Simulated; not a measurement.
# BaLiF3 with a F vacancy: unfolded bands, part 2 of 4

Wanted: the spectral function A(k,E) of BaLiF3 with a F vacancy along the parent's path. Spin–orbit coupling is left out of the bands throughout.

DFT, LDA, plane-wave PAW, default files, scalar-relativistic.

So far, gap on the path (eV): step 2 (the host crystal) 6.57.

### 3. Relaxing the atoms

System of this step: Ba4Li4F11. The cell holds 19 atoms: 4 Ba, 11 F and 4 Li. Cell: a = 6.908 Å, b = 6.908 Å, c = 6.908 Å, α = 109.5°, β = 109.5°, γ = 109.5°. It derives from BaLiF3. How the cell was made: vacancy; removed: F. Nearest the centre at fractional (0.500, 0.250, 0.250): Li16 at 1.99 Å, Li19 at 1.99 Å, Ba1 at 2.82 Å, Ba3 at 2.82 Å, F11 at 2.82 Å, F14 at 2.82 Å, F12 at 2.82 Å, Ba2 at 2.82 Å.

Atoms near a foreign or missing neighbour move off the ideal sites, so they are relaxed first.

input.yaml reads:

```yaml
crystal:
  lattice:
    - [3.98858164, -3.98858164, -3.98858164]
    - [-3.98858164, 3.98858164, -3.98858164]
    - [3.98858164, 3.98858164, 3.98858164]
  atoms:
    - { symbol: Ba, position: [0.5, 0.5, 0.0], spin: 0.3 }
    - { symbol: Ba, position: [0.0, 0.0, 0.0], spin: 0.3 }
    - { symbol: Ba, position: [0.0, 0.5, 0.5] }
    - { symbol: Ba, position: [0.5, 0.0, 0.5], spin: 0.3 }
    - { symbol: F, position: [0.0, 0.75, 0.25] }
    - { symbol: F, position: [0.0, 0.25, 0.75] }
    - { symbol: F, position: [0.5, 0.75, 0.75] }
    - { symbol: F, position: [0.75, 0.75, 0.5] }
    - { symbol: F, position: [0.25, 0.25, 0.5], spin: 0.3 }
    - { symbol: F, position: [0.25, 0.75, 0.0], spin: 0.3 }
    - { symbol: F, position: [0.75, 0.25, 0.0], spin: 0.3 }
    - { symbol: F, position: [0.25, 0.5, 0.25], spin: 0.3 }
    - { symbol: F, position: [0.75, 0.0, 0.25], spin: 0.3 }
    - { symbol: F, position: [0.75, 0.5, 0.75] }
    - { symbol: F, position: [0.25, 0.0, 0.75], spin: 0.3 }
    - { symbol: Li, position: [0.5, 0.5, 0.5], spin: 0.3 }
    - { symbol: Li, position: [0.0, 0.0, 0.5] }
    - { symbol: Li, position: [0.0, 0.5, 0.0] }
    - { symbol: Li, position: [0.5, 0.0, 0.0], spin: 0.3 }
magnetization:
  spin_polarized: true
kpoints:
  mp_grid: { grid: [4, 4, 4] }
scf:
  occupations: { method: fermi_dirac, width: 0.02 }
  n_extra_bands: 15
hamiltonian:
  xc: lda
  pseudopotentials: { kind: paw }
output:
  forces: true
relax:
  f_tol: 0.04
  max_steps: 40
```

On the command line:

```sh
> dft run input.yaml --threads 4 --pin off --max-ram 10240MiB --backend cpu --events-out ev --progress --plain --runs-dir out
```

Numbers of over 12 decimals in the logs are rounded to 6 here.

The log of the run:

```text
Warning: the band count 80 (scf.n_extra_bands) hosts the net moment |M| = 3.3000 μB (N_el = 129) but caps the reachable moment at 2·n_bands − N_el = 31.0000 μB, below the 86 bands that the automatic rule leaves for it — a moment growing past the seed, or the majority channel's smearing tail, pins there with fewer empty majority states than that count leaves; raise or omit scf.n_extra_bands unless the cap is intended
[...]
Crystal: 19 atoms, lattice volume = 253.814 Å³
Basis set: ecut = 420 eV, 4921 PW (Γ)
Bands: 80, of which v1, the nominal top of the filled ones, is band 65 counted from 1 (64 counted from 0)
Symmetry: 2 space group operations
[...]
k-points: 24 of 64 (time reversal used)
[...]
Starting moments: Σ|m| = 3.3 μB on 11 of 19 sites
[...]
SCF iter   1: F=—  HF=-32705.973335 eV  |F-HF|=—  |Δ(HF+E_count)|=         —  Δρ=8.96e-2 (↑8.96e-2 ↓7.45e-2)  dr2=6.02e1  dr2_m=8.78e-1  M=0.499 μB ∫|m|=0.734 μB  β_m=0.30  ethr=3.10e-3  ⟨swp⟩=13.1  Hψ=22243  notcnv=0  defer=22
[...]
spin=Collinear: Kerker preconditioning applied to the charge; magnetization (m = ρ↑ − ρ↓) channel mixes plain (no charge-response kernel on spin).
SCF iter   2: F=—  HF=-32694.522777 eV  |F-HF|=—  |Δ(HF+E_count)|=    1.15e1  Δρ=3.43e-2 (↑3.43e-2 ↓2.77e-2)  dr2=1.25e1  dr2_m=4.83e-1  M=0.643 μB ∫|m|=0.797 μB  β_m=0.30  ethr=3.10e-3  ⟨swp⟩=4.4  Hψ=7942  notcnv=0  defer=460
[...]
SCF iter   7: F=—  HF=-32690.610187 eV  |F-HF|=—  |Δ(HF+E_count)|=   1.11e-3  Δρ=3.50e-3 (↑3.48e-3 ↓3.50e-3)  dr2=2.09e-2  dr2_m=2.42e-2  M=0.999 μB ∫|m|=1.021 μB  β_m=0.30  ethr=6.21e-5  ⟨swp⟩=3.9  Hψ=5894  notcnv=0  defer=431
[...]
spin-set hold released at iteration 7 (site moments contracting): the magnetisation degrees of freedom join the quasi-Newton model from the next iteration; the mixer history was flushed
SCF iter   8: F=—  HF=-32690.619574 eV  |F-HF|=—  |Δ(HF+E_count)|=   9.39e-3  Δρ=2.67e-3 (↑2.67e-3 ↓2.50e-3)  dr2=1.59e-2  dr2_m=1.32e-2  M=1.000 μB ∫|m|=1.016 μB  β_m=0.65  ethr=1.62e-5  ⟨swp⟩=2.5  Hψ=4518  notcnv=0  defer=431
[...]
spin=Collinear: Resta preconditioning applied to the charge; magnetization (m = ρ↑ − ρ↓) channel mixes plain (no charge-response kernel on spin).
SCF iter   9: F=—  HF=-32690.624674 eV  |F-HF|=—  |Δ(HF+E_count)|=   5.10e-3  Δρ=4.75e-4 (↑3.05e-4 ↓4.75e-4)  dr2=2.64e-3  dr2_m=5.94e-5  M=1.000 μB ∫|m|=1.004 μB  β_m=0.75  ethr=1.24e-5  ⟨swp⟩=4.0  Hψ=6503  notcnv=0  defer=431
[...]
SCF iter  13: F=-32690.625248 eV  HF=-32690.625249 eV  |F-HF|=5.08e-7  |Δ(HF+E_count)|=   1.39e-7  Δρ=9.63e-6 (↑9.30e-6 ↓9.63e-6)  dr2=5.61e-7  dr2_m=7.23e-10  M=1.000 μB ∫|m|=1.004 μB  ethr=1.12e-9  ⟨swp⟩=3.0  Hψ=8580  notcnv=0
SCF 1 converged in 13 iterations: F = -32690.625248 eV  dr2 = 5.61e-7
[...]
relax step   1: F+E_penalty+E_count = -32690.62524834 eV  Δ(F+E_penalty+E_count) = +0.000e0 eV  max|allowed force component| = 3.792e-1 eV/Å  Δτ_max = 0.0000 Å  (13 SCF iters, dr2 threshold 4.00e-5 eV, accepted)
[...]
Starting moments: Σ|m| = 3.3 μB on 11 of 19 sites; this step starts from the density that it was given
[...]
iter 1 solved again at ethr=1.50e-3 eV; its pass at ethr=3.10e-3 eV (dr2=1.93e0 eV) is discarded
[...]
SCF iter   9: F=-32690.250445 eV  HF=-32690.250445 eV  |F-HF|=3.15e-8  |Δ(HF+E_count)|=   9.58e-7  Δρ=3.87e-6 (↑3.24e-6 ↓3.87e-6)  dr2=1.64e-7  dr2_m=4.97e-9  M=0.981 μB ∫|m|=0.984 μB  ethr=3.81e-9  ⟨swp⟩=1.7  Hψ=11714  notcnv=0
SCF 2 converged in 9 iterations: F = -32690.250445 eV  dr2 = 1.64e-7
relax step   2: F+E_penalty+E_count = -32690.25044476 eV  Δ(F+E_penalty+E_count) = +3.748e-1 eV  max|allowed force component| = 8.771e-1 eV/Å  Δτ_max = 0.1804 Å  (9 SCF iters, dr2 threshold 8.99e-6 eV, rejected (line search))
[...]
SCF iter   9: F=-32690.652889 eV  HF=-32690.652889 eV  |F-HF|=1.57e-8  |Δ(HF+E_count)|=   4.08e-8  Δρ=1.70e-6 (↑1.70e-6 ↓1.68e-6)  dr2=1.90e-8  dr2_m=5.69e-12  M=1.000 μB ∫|m|=1.003 μB  ethr=7.75e-11  ⟨swp⟩=3.7  Hψ=11247  notcnv=0
SCF 3 converged in 9 iterations: F = -32690.652889 eV  dr2 = 1.90e-8
[...]
relax step   3: F+E_penalty+E_count = -32690.65288875 eV  Δ(F+E_penalty+E_count) = -2.764e-2 eV  max|allowed force component| = 1.605e-1 eV/Å  Δτ_max = 0.0349 Å  (9 SCF iters, accepted)
[...]
relax step   4: F+E_penalty+E_count = -32690.65880339 eV  Δ(F+E_penalty+E_count) = -5.915e-3 eV  max|allowed force component| = 1.201e-1 eV/Å  Δτ_max = 0.0170 Å  (6 SCF iters, dr2 threshold 1.61e-6 eV, accepted)
[...]
relax step   5: F+E_penalty+E_count = -32690.66539651 eV  Δ(F+E_penalty+E_count) = -6.593e-3 eV  max|allowed force component| = 3.950e-2 eV/Å  Δτ_max = 0.0397 Å  (6 SCF iters, dr2 threshold 2.58e-6 eV, accepted)
[...]
SCF iter   4: F=-32690.665397 eV  HF=-32690.665397 eV  |F-HF|=1.89e-10  |Δ(HF+E_count)|=  7.06e-10  Δρ=2.26e-7 (↑2.01e-7 ↓2.26e-7)  dr2=2.42e-10  dr2_m=1.97e-11  M=1.000 μB ∫|m|=1.003 μB  ethr=1.39e-11  ⟨swp⟩=1.5  Hψ=10271  notcnv=0
SCF 6 converged in 4 iterations: F = -32690.665397 eV  dr2 = 2.42e-10
relax step   6: F+E_penalty+E_count = -32690.66539665 eV  Δ(F+E_penalty+E_count) = -1.373e-7 eV  max|allowed force component| = 3.941e-2 eV/Å  Δτ_max = 0.0000 Å  (4 SCF iters, accepted)
NSCF: frozen V_eff on 24 k-points
the band table was solved once a step of the walk had ended and its energy, with any forces and stress, was formed, with the checks that follow a solve (19173 applications of the Hamiltonian). They found nothing against the state; the energy, forces and stress were not computed again (output.eigenvalues in the input reference)
SCF converged after 4 iterations
Magnetization: 0.9996 μB (64.9998 up, 64.0002 down)
Absolute magnetization: 1.0048 μB (∫|ρ↑−ρ↓|, with the PAW one-centre terms)
[...]
Per-site moments (μB) at R_I (Å): [(0.032001, 1.154099), (0.032001, 1.154099), (0.032001, 1.154099), (0.032001, 1.154099), (0.000625862, 0.822645), (0.000625862, 0.822645), (0.010209, 0.789847), (0.00484059, 0.821100), (0.00484059, 0.821100), (0.00484059, 0.821100), (0.00484059, 0.821100), (0.00484059, 0.821100), (0.00484059, 0.821100), (0.00484059, 0.821100), (0.00484059, 0.821100), (0.010877, 0.789847), (0.000376443, 0.822645), (0.000376443, 0.822645), (0.010877, 0.789847)]
Free energy (F): -32690.665397 eV
[...]
Internal energy: -32690.665341 eV  (E = F + TS)
E sigma→0 (E₀):  -32690.665369 eV
Entropy (-TS):   -0.000055 eV (-0.003 meV/atom)
Fermi energy:    10.155911 eV
[...]
--- Forces (eV/Å), atoms counted from 1 ---
  atom   1  Ba     0.01241635     0.00000009     0.01241567
  atom   2  Ba     0.01241513    -0.00000194    -0.01241513
  atom   3  Ba    -0.01241687     0.00000211     0.01241687
  atom   4  Ba    -0.01241567     0.00000009    -0.01241635
  atom   5  F      0.00000020    -0.00000007    -0.00000020
  atom   6  F      0.00000020    -0.00000007    -0.00000020
  atom   7  F     -0.00000031    -0.00000010     0.00000031
  atom   8  F     -0.00000089    -0.02157763     0.01878441
  atom   9  F     -0.00000092    -0.02157768    -0.01878446
  atom  10  F      0.00000059     0.02157783    -0.01878467
  atom  11  F      0.00000061     0.02157769     0.01878454
  atom  12  F      0.01878446    -0.02157768     0.00000092
  atom  13  F     -0.01878454     0.02157769    -0.00000061
  atom  14  F     -0.01878441    -0.02157763     0.00000089
  atom  15  F      0.01878467     0.02157783    -0.00000059
  atom  16  Li     0.00000125     0.03941192    -0.00000125
  atom  17  Li     0.00000015     0.00000001    -0.00000005
  atom  18  Li     0.00000005     0.00000001    -0.00000015
  atom  19  Li    -0.00000008    -0.03941250     0.00000008
  max |Σ_I F_I| component: 3.33e-8 eV/Å
--- Band table (eV; the first three rows and the last of 48) ---
  k-point 0 ↑: bands = [... 61 lower, 4.0732, 4.1162, 4.1162, 9.5322, 10.7842, 11.1161, 12.5862, 12.5993, ... 11 higher]
  k-point 1 ↑: bands = [... 61 lower, 3.9735, 4.0233, 4.0981, 9.7758, 11.1901, 11.5615, 12.3887, 12.6660, ... 11 higher]
  k-point 2 ↑: bands = [... 61 lower, 3.7958, 3.9535, 4.1017, 10.0290, 11.5765, 12.1599, 12.6144, 12.6755, ... 11 higher]
  k-point 23 ↓: bands = [... 61 lower, 3.9164, 3.9683, 4.0198, 10.6228, 11.9165, 11.9165, 12.2578, 12.2578, ... 11 higher]
--- Relaxed structure (6 steps of the walk, 5 accepted, 0 SCFs on fresh bases) ---
  F+E_penalty+E_count = -32690.66539665 eV   max|allowed force component| = 3.941e-2 eV/Å
  atoms:
    - { symbol: Ba, position: [0.500000, 0.501895, -0.00189536] }
    - { symbol: Ba, position: [-0.00379069, -0.00189531, -0.00189531] }
    - { symbol: Ba, position: [0.00379076, 0.501895, 0.501895] }
    - { symbol: Ba, position: [0.500000, -0.00189536, 0.501895] }
    - { symbol: F, position: [-1.819154185622729e-8, 0.750000, 0.250000] }
    - { symbol: F, position: [-1.819154185622729e-8, 0.250000, 0.750000] }
    - { symbol: F, position: [0.500000, 0.750000, 0.750000] }
    - { symbol: F, position: [0.749407, 0.751510, 0.502104] }
    - { symbol: F, position: [0.250594, 0.252697, 0.502104] }
    - { symbol: F, position: [0.250593, 0.748490, -0.00210364] }
    - { symbol: F, position: [0.749406, 0.247303, -0.00210362] }
    - { symbol: F, position: [0.250594, 0.502104, 0.252697] }
    - { symbol: F, position: [0.749406, -0.00210362, 0.247303] }
    - { symbol: F, position: [0.749407, 0.502104, 0.751510] }
    - { symbol: F, position: [0.250593, -0.00210364, 0.748490] }
    - { symbol: Li, position: [0.500000, 0.509967, 0.509967] }
    - { symbol: Li, position: [-2.7078095599097907e-8, -3.933753967011455e-8, 0.500000] }
    - { symbol: Li, position: [-2.7078095599097907e-8, 0.500000, -3.933753967011455e-8] }
    - { symbol: Li, position: [0.500000, -0.00996718, -0.00996718] }
```

It took 4.7 min on 4 threads of Arm Neoverse N1, shared host; peak memory 1.2 GiB.

Relaxation path:

| step | energy less that of the first step (eV) | largest force component (eV/Å) |
| --- | --- | --- |
| 1 | 0.0000 | 0.3792 |
| 2 | 0.3748 | 0.8771 |
| 3 | -0.0276 | 0.1605 |
| 4 | -0.0336 | 0.1201 |
| 5 | -0.0401 | 0.0395 |
| 6 | -0.0401 | 0.0394 |

Relaxation step 2 was tried and not accepted.

Forces are held to the 2 operations that the run works with; a distortion that breaks them can't arise in this run.

The atoms that moved most (Å):

| atom | dx | dy | dz | length |
| --- | --- | --- | --- | --- |
| Li16 | 0.000 | 0.080 | 0.000 | 0.080 |
| Li19 | 0.000 | -0.080 | 0.000 | 0.080 |
| Ba3 | 0.015 | 0.000 | -0.015 | 0.021 |
| Ba4 | 0.015 | 0.000 | 0.015 | 0.021 |
| Ba1 | -0.015 | 0.000 | -0.015 | 0.021 |
| Ba2 | -0.015 | 0.000 | 0.015 | 0.021 |
| F15 | 0.005 | -0.017 | 0.000 | 0.017 |
| F10 | 0.000 | -0.017 | -0.005 | 0.017 |

This step gave:

```
free energy            : -32690.6654 eV
Fermi energy           : 10.16 eV
gap by band count      : 0.2135 eV
magnetization          : 0.9996 μB
absolute magnetization : 1.005 μB
symmetry operations    : 2
```

The relaxation ends 2.1 meV an atom lower, with a largest force component of 0.039 eV/Å.

### 4. Effective bands

The supercell folds the bands of 4 small cells together. Projecting each state on the small cell's wave vectors undoes that and gives the initial-state part of what angle-resolved photoemission maps, without matrix elements.

input.yaml reads:

```yaml
crystal:
  lattice:
    - [3.98858164, -3.98858164, -3.98858164]
    - [-3.98858164, 3.98858164, -3.98858164]
    - [3.98858164, 3.98858164, 3.98858164]
  atoms:
    - { symbol: Ba, position: [0.4999999956, 0.5018953457, -0.0018953561], spin: 0.3 }
    - { symbol: Ba, position: [-0.0037906932, -0.0018953132, -0.0018953132], spin: 0.3 }
    - { symbol: Ba, position: [0.0037907595, 0.5018953405, 0.5018953405] }
    - { symbol: Ba, position: [0.4999999956, -0.0018953561, 0.5018953457], spin: 0.3 }
    - { symbol: F, position: [-1.82e-08, 0.7499999972, 0.2499999847] }
    - { symbol: F, position: [-1.82e-08, 0.2499999847, 0.7499999972] }
    - { symbol: F, position: [0.5000000249, 0.7500000192, 0.7500000192] }
    - { symbol: F, position: [0.7494065067, 0.751510085, 0.5021036319] }
    - { symbol: F, position: [0.250593557, 0.2526971458, 0.5021036482], spin: 0.3 }
    - { symbol: F, position: [0.2505934984, 0.7484898903, -0.002103639], spin: 0.3 }
    - { symbol: F, position: [0.749406461, 0.2473028726, -0.0021036243], spin: 0.3 }
    - { symbol: F, position: [0.250593557, 0.5021036482, 0.2526971458], spin: 0.3 }
    - { symbol: F, position: [0.749406461, -0.0021036243, 0.2473028726], spin: 0.3 }
    - { symbol: F, position: [0.7494065067, 0.5021036319, 0.751510085] }
    - { symbol: F, position: [0.2505934984, -0.002103639, 0.7484898903], spin: 0.3 }
    - { symbol: Li, position: [0.4999999751, 0.5099671856, 0.5099671856], spin: 0.3 }
    - { symbol: Li, position: [-2.71e-08, -3.93e-08, 0.5000000082] }
    - { symbol: Li, position: [-2.71e-08, 0.5000000082, -3.93e-08] }
    - { symbol: Li, position: [0.4999999867, -0.0099671829, -0.0099671829], spin: 0.3 }
magnetization:
  spin_polarized: true
kpoints:
  mp_grid: { grid: [4, 4, 4] }
scf:
  occupations: { method: fermi_dirac, width: 0.02 }
  n_extra_bands: 15
hamiltonian:
  xc: lda
  pseudopotentials: { kind: paw }
output:
  forces: true
  stress: true
  dos:
    projected:
      site_lists:
        Ba1: [0, 1, 2, 3]
        F5: [4, 5]
        F7: [6]
        F8: [7, 8, 9, 10, 11, 12, 13, 14]
        Li16: [15, 18]
        Li17: [16, 17]
    de: 0.05
    e_range: [-30, 12]
    method: { smearing: { sigma: 0.1, scheme: gaussian } }
  eigenstates:
    kpoints:
      - [0.0, 0.0, 0.0]
      - [-0.08333333, 0.08333333, 0.08333333]
      - [-0.16666667, 0.16666667, 0.16666667]
      - [-0.25, 0.25, 0.25]
      - [-0.33333333, 0.33333333, 0.33333333]
      - [-0.41666667, 0.41666667, 0.41666667]
      # [... 32 more points ...]
      - [-0.16666667, -0.16666667, 0.16666667]
      - [-0.08333333, -0.08333333, 0.08333333]
    e_range: [-12.0, 8.0]
    unfold: { supercell_matrix: [[1, -1, -1], [-1, 1, -1], [1, 1, 1]] }
  write_density: true
  write_potential: true
  elf: true
  volumetric_format: npy
```

The log of the run:

```text
[...]
Crystal: 19 atoms, lattice volume = 253.814 Å³
Basis set: ecut = 420 eV, 4921 PW (Γ)
Bands: 80, of which v1, the nominal top of the filled ones, is band 65 counted from 1 (64 counted from 0)
Symmetry: 2 space group operations
[...]
k-points: 24 of 64 (time reversal used)
[...]
Starting moments: Σ|m| = 3.3 μB on 11 of 19 sites
[...]
SCF iter   1: F=—  HF=-32705.763183 eV  |F-HF|=—  |Δ(HF+E_count)|=         —  Δρ=8.91e-2 (↑8.91e-2 ↓7.37e-2)  dr2=5.88e1  dr2_m=8.82e-1  M=0.492 μB ∫|m|=0.728 μB  β_m=0.30  ethr=3.10e-3  ⟨swp⟩=13.2  Hψ=22449  notcnv=0  defer=23
[...]
SCF iter  15: F=-32690.665397 eV  HF=-32690.665397 eV  |F-HF|=9.75e-10  |Δ(HF+E_count)|=   6.46e-9  Δρ=4.71e-7 (↑4.22e-7 ↓4.71e-7)  dr2=1.86e-9  dr2_m=8.24e-11  M=1.000 μB ∫|m|=1.003 μB  ethr=3.14e-11  ⟨swp⟩=7.2  Hψ=20890  notcnv=0
SCF 1 converged in 15 iterations: F = -32690.665397 eV  dr2 = 1.86e-9
[...]
SCF converged after 15 iterations
Magnetization: 0.9996 μB (64.9998 up, 64.0002 down)
Absolute magnetization: 1.0048 μB (∫|ρ↑−ρ↓|, with the PAW one-centre terms)
[...]
Per-site moments (μB) at R_I (Å): [(0.032001, 1.154099), (0.032001, 1.154099), (0.032001, 1.154099), (0.032001, 1.154099), (0.000625775, 0.822645), (0.000625775, 0.822645), (0.010209, 0.789847), (0.00484063, 0.821100), (0.00484093, 0.821100), (0.00484092, 0.821100), (0.00484094, 0.821100), (0.00484093, 0.821100), (0.00484094, 0.821100), (0.00484063, 0.821100), (0.00484092, 0.821100), (0.010877, 0.789847), (0.00037642, 0.822645), (0.00037642, 0.822645), (0.010877, 0.789847)]
Free energy (F): -32690.665397 eV
[...]
Internal energy: -32690.665341 eV  (E = F + TS)
E sigma→0 (E₀):  -32690.665369 eV
Entropy (-TS):   -0.000056 eV (-0.003 meV/atom)
Fermi energy:    10.155906 eV
[...]
--- Forces (eV/Å), atoms counted from 1 ---
  atom   1  Ba     0.01241072     0.00000012     0.01241017
  atom   2  Ba     0.01240943    -0.00000156    -0.01240943
  atom   3  Ba    -0.01241144     0.00000181     0.01241144
  atom   4  Ba    -0.01241017     0.00000012    -0.01241072
  atom   5  F      0.00000015    -0.00000007    -0.00000037
  atom   6  F      0.00000037    -0.00000007    -0.00000015
  atom   7  F     -0.00000027    -0.00000009     0.00000027
  atom   8  F     -0.00000094    -0.02157835     0.01878439
  atom   9  F     -0.00000096    -0.02157847    -0.01878439
  atom  10  F      0.00000058     0.02157857    -0.01878456
  atom  11  F      0.00000058     0.02157826     0.01878444
  atom  12  F      0.01878439    -0.02157847     0.00000096
  atom  13  F     -0.01878444     0.02157826    -0.00000058
  atom  14  F     -0.01878439    -0.02157835     0.00000094
  atom  15  F      0.01878456     0.02157857    -0.00000058
  atom  16  Li     0.00000052     0.03942014    -0.00000052
  atom  17  Li     0.00000017    -0.00000001    -0.00000079
  atom  18  Li     0.00000079    -0.00000001    -0.00000017
  atom  19  Li    -0.00000005    -0.03942055     0.00000005
  max |Σ_I F_I| component: 3.98e-7 eV/Å
--- Stress (GPa, compression-positive) ---
       -4.845582       0.000000      -0.000001
        0.000000      -5.068338      -0.000000
       -0.000001      -0.000000      -4.845582
  P = ⅓ Tr σ = -4.9198 GPa (-49.198 kbar)
--- Band table (eV; the first three rows and the last of 48) ---
  k-point 0 ↑: bands = [... 61 lower, 4.0732, 4.1162, 4.1162, 9.5322, 10.7841, 11.1161, 12.5862, 12.5993, ... 11 higher]
  k-point 1 ↑: bands = [... 61 lower, 3.9735, 4.0234, 4.0981, 9.7758, 11.1901, 11.5615, 12.3887, 12.6660, ... 11 higher]
  k-point 2 ↑: bands = [... 61 lower, 3.7958, 3.9535, 4.1017, 10.0290, 11.5764, 12.1598, 12.6144, 12.6755, ... 11 higher]
  k-point 23 ↓: bands = [... 61 lower, 3.9164, 3.9683, 4.0198, 10.6228, 11.9165, 11.9165, 12.2578, 12.2578, ... 11 higher]
```

Elapsed: 3.6 min, on 4 threads; peak memory 1.4 GiB; 14 min of CPU time.

This step gave:

- pressure: -4.920 GPa
- zero of energy: Fermi level
- share of occupied states in no projected shell: 0.0127 of the occupied states in the window
- DOS at the Fermi level: 0.4255 states/eV/cell

(Continued in part 3 of 4.)

[Logs are printed without paths, hosts, clocks, repeated set-up lines and the standing remarks that a program may print on its own settings, such as how far it seeks lower states.]

[Hosts, paths, dates, database ids (printed as entryN), source tags and the programs' standing remarks are cut or masked in the printed files.]

[Maps of the electrostatic potential energy from the program leave out the sawtooth potential of an applied field or a dipole correction, so their vacuum need not be flat; work functions include it.]
